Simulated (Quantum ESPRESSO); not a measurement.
# Magnetic state of LaMnSi2 from several starts, part 2 of 2

Wanted: the moments of LaMnSi2 and the energy of each order that was tried.

Quantum ESPRESSO 7.5; PBE; plane waves with GBRV 1.5 PBE potentials, no spin-orbit coupling.

So far, absolute magnetization (μB): step 2 (run 1, typed as ferro ++) 4.19.

### 3. Run 2, typed as antiferro +−

Input file pw.in:

```
&CONTROL
  calculation = 'scf'
  prefix = 'pwscf'
  outdir = './tmp'
  pseudo_dir = './pseudo'
  disk_io = 'nowf'
/
&SYSTEM
  ibrav = 0
  celldm(1) = 8
  nat = 8
  ntyp = 4
  ecutwfc = 40
  ecutrho = 280
  nbnd = 46
  occupations = 'smearing'
  smearing = 'fd'
  degauss = 0.00367493
  nspin = 2
  starting_magnetization(1) = 0
  starting_magnetization(2) = 0.2333
  starting_magnetization(3) = -0.2333
  starting_magnetization(4) = 0
/
&ELECTRONS
  conv_thr = 1.6d-08
  electron_maxstep = 150
  mixing_beta = 0.3
/
ATOMIC_SPECIES
La    138.9055 la_pbe_v1.uspp.F.UPF
Mn1    54.9380 mn_pbe_v1.5.uspp.F.UPF
Mn2    54.9380 mn_pbe_v1.5.uspp.F.UPF
Si     28.0850 si_pbe_v1.uspp.F.UPF
CELL_PARAMETERS alat
   0.4949901367692   -2.0881473677115    0.0000000000000
   0.4949901367692    2.0881473677115    0.0000000000000
   0.0000000000000    0.0000000000000    0.9621068132001
ATOMIC_POSITIONS crystal
La      0.8948000000    0.1052000000    0.2500000000
La      0.1052000000    0.8948000000    0.7500000000
Mn1     0.2522000000    0.7478000000    0.2500000000
Mn2     0.7478000000    0.2522000000    0.7500000000
Si      0.5450000000    0.4550000000    0.2500000000
Si      0.4550000000    0.5450000000    0.7500000000
Si      0.6840000000    0.3160000000    0.2500000000
Si      0.3160000000    0.6840000000    0.7500000000
K_POINTS automatic
8 8 8 0 0 0
```

On the command line:

```console
> OMP_NUM_THREADS=1 mpirun -n 4 pw.x -nk 4 -in pw.in > pw.out
```

The program printed:

```text
[banner, memory and clock lines left out]
Program PWSCF v.7.5 starts

     Message from routine setup:
     using ibrav=0 with symmetry is DISCOURAGED, use correct ibrav instead

     bravais-lattice index     =            0
     lattice parameter (alat)  =       8.0000  a.u.
     unit-cell volume          =    1018.3122 (a.u.)^3
     number of atoms/cell      =            8
     number of atomic types    =            4
     number of electrons       =        68.00
     number of Kohn-Sham states=           46
     kinetic-energy cutoff     =      40.0000  Ry
     charge density cutoff     =     280.0000  Ry
     scf convergence threshold =      1.6E-08
     mixing beta               =       0.3000
     number of iterations used =            8  plain     mixing
     Exchange-correlation= SLA  PW   PBE  PBE
                           (   1   4   3   4   0   0   0)

     celldm(1)=   8.000000  celldm(2)=   0.000000  celldm(3)=   0.000000
     celldm(4)=   0.000000  celldm(5)=   0.000000  celldm(6)=   0.000000

     crystal axes: (cart. coord. in units of alat)
               a(1) = (   0.494990  -2.088147   0.000000 )
               a(2) = (   0.494990   2.088147   0.000000 )
               a(3) = (   0.000000   0.000000   0.962107 )

     reciprocal axes: (cart. coord. in units 2 pi/alat)
               b(1) = (  1.010121 -0.239447  0.000000 )
               b(2) = (  1.010121  0.239447 -0.000000 )
               b(3) = ( -0.000000  0.000000  1.039386 )

     PseudoPot. # 1 for La read from file:
     la_pbe_v1.uspp.F.UPF
     Pseudo is Ultrasoft + core correction, Zval = 11.0

     PseudoPot. # 2 for Mn read from file:
     mn_pbe_v1.5.uspp.F.UPF
     Pseudo is Ultrasoft + core correction, Zval = 15.0

     PseudoPot. # 3 for Mn read from file:
     mn_pbe_v1.5.uspp.F.UPF
     Pseudo is Ultrasoft + core correction, Zval = 15.0

     PseudoPot. # 4 for Si read from file:
     si_pbe_v1.uspp.F.UPF
     Pseudo is Ultrasoft + core correction, Zval =  4.0

     atomic species   valence    mass     pseudopotential
     La               11.00   138.90550     La( 1.00)
     Mn1              15.00    54.93800     Mn( 1.00)
     Mn2              15.00    54.93800     Mn( 1.00)
     Si                4.00    28.08500     Si( 1.00)

     Starting magnetic structure
     atomic species   magnetization
     La              0.000
     Mn1             0.233
     Mn2            -0.233
     Si              0.000

      4 Sym. Ops. (no inversion) found ( 2 have fractional translation)

   Cartesian axes

     site n.     atom                  positions (alat units)
         1        La     tau(   1) = (   0.4949901  -1.6488012   0.2405267  )
         2        La     tau(   2) = (   0.4949901   1.6488012   0.7215801  )
         3        Mn1    tau(   3) = (   0.4949901   1.0348858   0.2405267  )
         4        Mn2    tau(   4) = (   0.4949901  -1.0348858   0.7215801  )
         5        Si     tau(   5) = (   0.4949901  -0.1879333   0.2405267  )
         6        Si     tau(   6) = (   0.4949901   0.1879333   0.7215801  )
         7        Si     tau(   7) = (   0.4949901  -0.7684382   0.2405267  )
         8        Si     tau(   8) = (   0.4949901   0.7684382   0.7215801  )

     number of k points=   105  Fermi-Dirac smearing, width (Ry)=  0.0037

     Number of k-points >= 100: set verbosity='high' to print them.

     Dense  grid:    80557 G-vectors     FFT dimensions: (  96,  96,  48)

     Smooth grid:    34779 G-vectors     FFT dimensions: (  72,  72,  32)

     Check: negative core charge=   -0.000017
     Generating pointlists ...
     new r_m :   0.3030 (alat units)  2.4242 (a.u.) for type    1
     new r_m :   0.2268 (alat units)  1.8147 (a.u.) for type    2
     new r_m :   0.2268 (alat units)  1.8147 (a.u.) for type    3
     new r_m :   0.2268 (alat units)  1.8147 (a.u.) for type    4

     Initial potential from superposition of free atoms

     starting charge      66.9330, renormalised to      68.0000

     negative rho (up, down):  7.093E-02 7.093E-02
     Starting wfcs are   82 randomized atomic wfcs

     Self-consistent Calculation

     iteration #  1     ecut=    40.00 Ry     beta= 0.30
     Davidson diagonalization with overlap
     ethr =  1.00E-02,  avg # of iterations =  2.0

     negative rho (up, down):  6.599E-02 6.599E-02

     total energy              =    -665.52598173 Ry
     estimated scf accuracy    <       2.42664601 Ry

     total magnetization       =     0.00 Bohr mag/cell
     absolute magnetization    =     5.42 Bohr mag/cell

     iteration #  2     ecut=    40.00 Ry     beta= 0.30
     Davidson diagonalization with overlap
     ethr =  3.57E-03,  avg # of iterations =  4.4

     negative rho (up, down):  6.025E-02 6.024E-02

     total energy              =    -664.95484087 Ry
     estimated scf accuracy    <      16.89116564 Ry

     total magnetization       =    -0.01 Bohr mag/cell
     absolute magnetization    =     4.88 Bohr mag/cell

     [... further iterations left out ...]

     iteration # 21     ecut=    40.00 Ry     beta= 0.30
     Davidson diagonalization with overlap
     ethr =  3.28E-11,  avg # of iterations =  5.1

     negative rho (up, down):  4.996E-02 4.996E-02

     total energy              =    -666.26183773 Ry
     estimated scf accuracy    <       0.00000004 Ry

     total magnetization       =    -0.00 Bohr mag/cell
     absolute magnetization    =     5.47 Bohr mag/cell

     iteration # 22     ecut=    40.00 Ry     beta= 0.30
     Davidson diagonalization with overlap
     ethr =  3.28E-11,  avg # of iterations =  2.0

     negative rho (up, down):  4.996E-02 4.996E-02

     Magnetic moment per site  (integrated on atomic sphere of radius R)
     atom   1 (R=0.303)  charge=  8.3220  magn=  0.0009
     atom   2 (R=0.303)  charge=  8.3220  magn= -0.0009
     atom   3 (R=0.227)  charge= 12.9611  magn=  2.2261
     atom   4 (R=0.227)  charge= 12.9612  magn= -2.2266
     atom   5 (R=0.227)  charge=  1.7021  magn=  0.0017
     atom   6 (R=0.227)  charge=  1.7021  magn= -0.0017
     atom   7 (R=0.227)  charge=  1.8221  magn=  0.0045
     atom   8 (R=0.227)  charge=  1.8221  magn= -0.0045

     End of self-consistent calculation

     Number of k-points >= 100: set verbosity='high' to print the bands.

     the Fermi energy is    12.0773 ev

!    total energy              =    -666.26183773 Ry
     estimated scf accuracy    <          8.4E-09 Ry
     smearing contrib. (-TS)   =      -0.00342559 Ry
     internal energy E=F+TS    =    -666.25841213 Ry

     The total energy is F=E-TS. E is the sum of the following terms:
     one-electron contribution =    -422.93717947 Ry
     hartree contribution      =     243.06650067 Ry
     xc contribution           =    -169.25859378 Ry
     ewald contribution        =    -317.12913956 Ry

     total magnetization       =    -0.00 Bohr mag/cell
     absolute magnetization    =     5.47 Bohr mag/cell

     convergence has been achieved in  22 iterations
```

The job ended after 15 min (4 MPI ranks of Arm Neoverse V1, shared host; peak memory 2 GiB; 59 min of CPU time).

Spin moment in the atom's sphere by atom:

```tsv
atom	spin moment in the atom's sphere (μB)
La1	0.00
La2	0.00
Mn3	2.23
Mn4	-2.23
Si5	0.00
Si6	0.00
Si7	0.00
Si8	0.00
```

This step gave:

```yaml
smearing_term_ts: 0.04661 eV
magnetization: 0 μB
absolute_magnetization: 5.467 μB
final_state: antiferromagnetic
```

Spin density in the bc plane of the conventional cell at fractional x = 0.000, with atoms of La and Mn and Si within 0.2 Å of it.

Values in e/Å³, 6 rows by 16 columns, each cell a mean:
```
 0.0  0.0  0.0  0.0  0.0  0.0  0.0  0.0  0.0  0.0  0.0  0.3  0.4  0.0  0.0  0.0
 0.0  0.0  0.0  0.0  0.0  0.0  0.0  0.0  0.0  0.0  0.0  1.1  1.3  0.0  0.0  0.0
 0.0  0.0  0.0  0.0  0.0  0.0  0.0  0.0  0.0  0.0  0.0  0.2  0.2  0.0  0.0  0.0
 0.0  0.0  0.0 -0.3 -0.5  0.0  0.0  0.0  0.0  0.0  0.0  0.0  0.0  0.0  0.0  0.0
 0.0  0.0  0.0 -0.8 -1.6  0.0  0.0  0.0  0.0  0.0  0.0  0.0  0.0  0.0  0.0  0.0
 0.0  0.0  0.0 -0.2 -0.2  0.0  0.0  0.0  0.0  0.0  0.0  0.0  0.0  0.0  0.0  0.0
```
Columns run along b (17.7 Å), rows up along c (4.1 Å), edges of the conventional cell, whose origin can differ from the input's. Atoms in or near the plane, at fractional coordinates: La at (0.11, 0.75), La at (0.89, 0.25), Mn at (0.75, 0.75), Mn at (0.25, 0.25), Si at (0.45, 0.75), Si at (0.55, 0.25), Si at (0.32, 0.75), Si at (0.68, 0.25).

Valence density in the bc plane of the conventional cell at fractional x = 0.000, with atoms of La and Mn and Si within 0.2 Å of it. It is the smooth field of the valence electrons, not physical close to the nuclei.

Ten steps, logarithmic in the rise over the least value, from '0' (-1 e/Å³) to '9' (15 e/Å³), each cell a mean:
```
33455554333444444444444433333444664433344333
33554554333444444444444333333346997433333333
34551354333444544444534333333347998433333333
33455554333444444444344433333345886433333333
33445544334444444444444443333444444333444333
33334433345654433333444444444444443334555433
33333333459984433333344444444444443345545543
33333333469985333333344454444454443345504543
33333333457864433333344434444444443345555543
33344443344544443334444444444444443334555433
```
Columns run along b (17.7 Å), rows up along c (4.1 Å), edges of the conventional cell, whose origin can differ from the input's. Atoms in or near the plane, at fractional coordinates: La at (0.11, 0.75), La at (0.89, 0.25), Mn at (0.75, 0.75), Mn at (0.25, 0.25), Si at (0.45, 0.75), Si at (0.55, 0.25), Si at (0.32, 0.75), Si at (0.68, 0.25).

### 4. Run 3 (no spin polarisation)

Changes to pw.in since step 3:

```diff
@@ -11,3 +11,3 @@
   nat = 8
-  ntyp = 4
+  ntyp = 3
   ecutwfc = 40
@@ -18,7 +18,2 @@
   degauss = 0.00367493
-  nspin = 2
-  starting_magnetization(1) = 0
-  starting_magnetization(2) = 0.2333
-  starting_magnetization(3) = -0.2333
-  starting_magnetization(4) = 0
 /
@@ -31,4 +26,3 @@
 La    138.9055 la_pbe_v1.uspp.F.UPF
-Mn1    54.9380 mn_pbe_v1.5.uspp.F.UPF
-Mn2    54.9380 mn_pbe_v1.5.uspp.F.UPF
+Mn     54.9380 mn_pbe_v1.5.uspp.F.UPF
 Si     28.0850 si_pbe_v1.uspp.F.UPF
@@ -41,4 +35,4 @@
 La      0.1052000000    0.8948000000    0.7500000000
-Mn1     0.2522000000    0.7478000000    0.2500000000
-Mn2     0.7478000000    0.2522000000    0.7500000000
+Mn      0.2522000000    0.7478000000    0.2500000000
+Mn      0.7478000000    0.2522000000    0.7500000000
 Si      0.5450000000    0.4550000000    0.2500000000
```

The program printed:

```text
     [... lines left out ...]
Program PWSCF v.7.5 starts
     [... lines left out ...]
     number of atoms/cell      =            8
     [... lines left out ...]
     number of electrons       =        68.00
     number of Kohn-Sham states=           46
     kinetic-energy cutoff     =      40.0000  Ry
     charge density cutoff     =     280.0000  Ry
     scf convergence threshold =      1.6E-08
     [... lines left out ...]
      8 Sym. Ops., with inversion, found ( 4 have fractional translation)
     [... lines left out ...]
     number of k points=   105  Fermi-Dirac smearing, width (Ry)=  0.0037
     [... lines left out ...]
     iteration # 14     ecut=    40.00 Ry     beta= 0.30
     [... lines left out ...]
     the Fermi energy is    11.9378 ev
!    total energy              =    -666.23974174 Ry
     estimated scf accuracy    <          1.1E-09 Ry
     smearing contrib. (-TS)   =      -0.00536819 Ry
     [... lines left out ...]
     convergence has been achieved in  14 iterations
```

Elapsed: 5.2 min, on 4 MPI ranks; peak memory 1.2 GiB.

This step gave:

- smearing term TS: 0.07304 eV
- final state: non-magnetic (no spin polarisation)

### 5. Energies of the orders

An order is kept where moments of 0.15 μB or more survive with the typed signs; meshes match where a doubled cell samples the same k points as the first cell.

Orders:

```tsv
start	final state	typed order kept	energy over the lowest (meV a seeded atom)	largest site moment (μB)	net moment (μB a cell of the first run)	mesh matched	CPU time (s)
ferro ++	ferromagnetic	yes	0	1.744	3.474	yes	3619
antiferro +-	antiferromagnetic	yes	87.86	2.227	0	yes	3538
no spin polarisation	non-magnetic	-	238.2	0	0	yes	1254
```

### 6. Results

```yaml
lowest_state_found: ferromagnetic (from ferro ++)
largest_site_moment: 1.74 μB
next_state_with_moments: antiferromagnetic, 87.9 meV a seeded atom higher
state_without_moments: 238 meV a seeded atom higher
```

In words: This is the lowest of 3 collinear or spinless starts, no proof of the ground state.

[Logs and program files are shortened in this print: banners, set-up blocks, solver, clock and traceback lines can be left out without a mark of their own.]

[Logs are printed without paths, hosts, clocks, repeated set-up lines and the standing remarks that a program may print on its own settings, such as how far it seeks lower states.]

[Hosts, paths, dates, database ids (printed as entryN), source tags and the programs' standing remarks are cut or masked in the printed files.]

[Where a cell is said to come from a database of computed structures, the database is the Materials Project.]
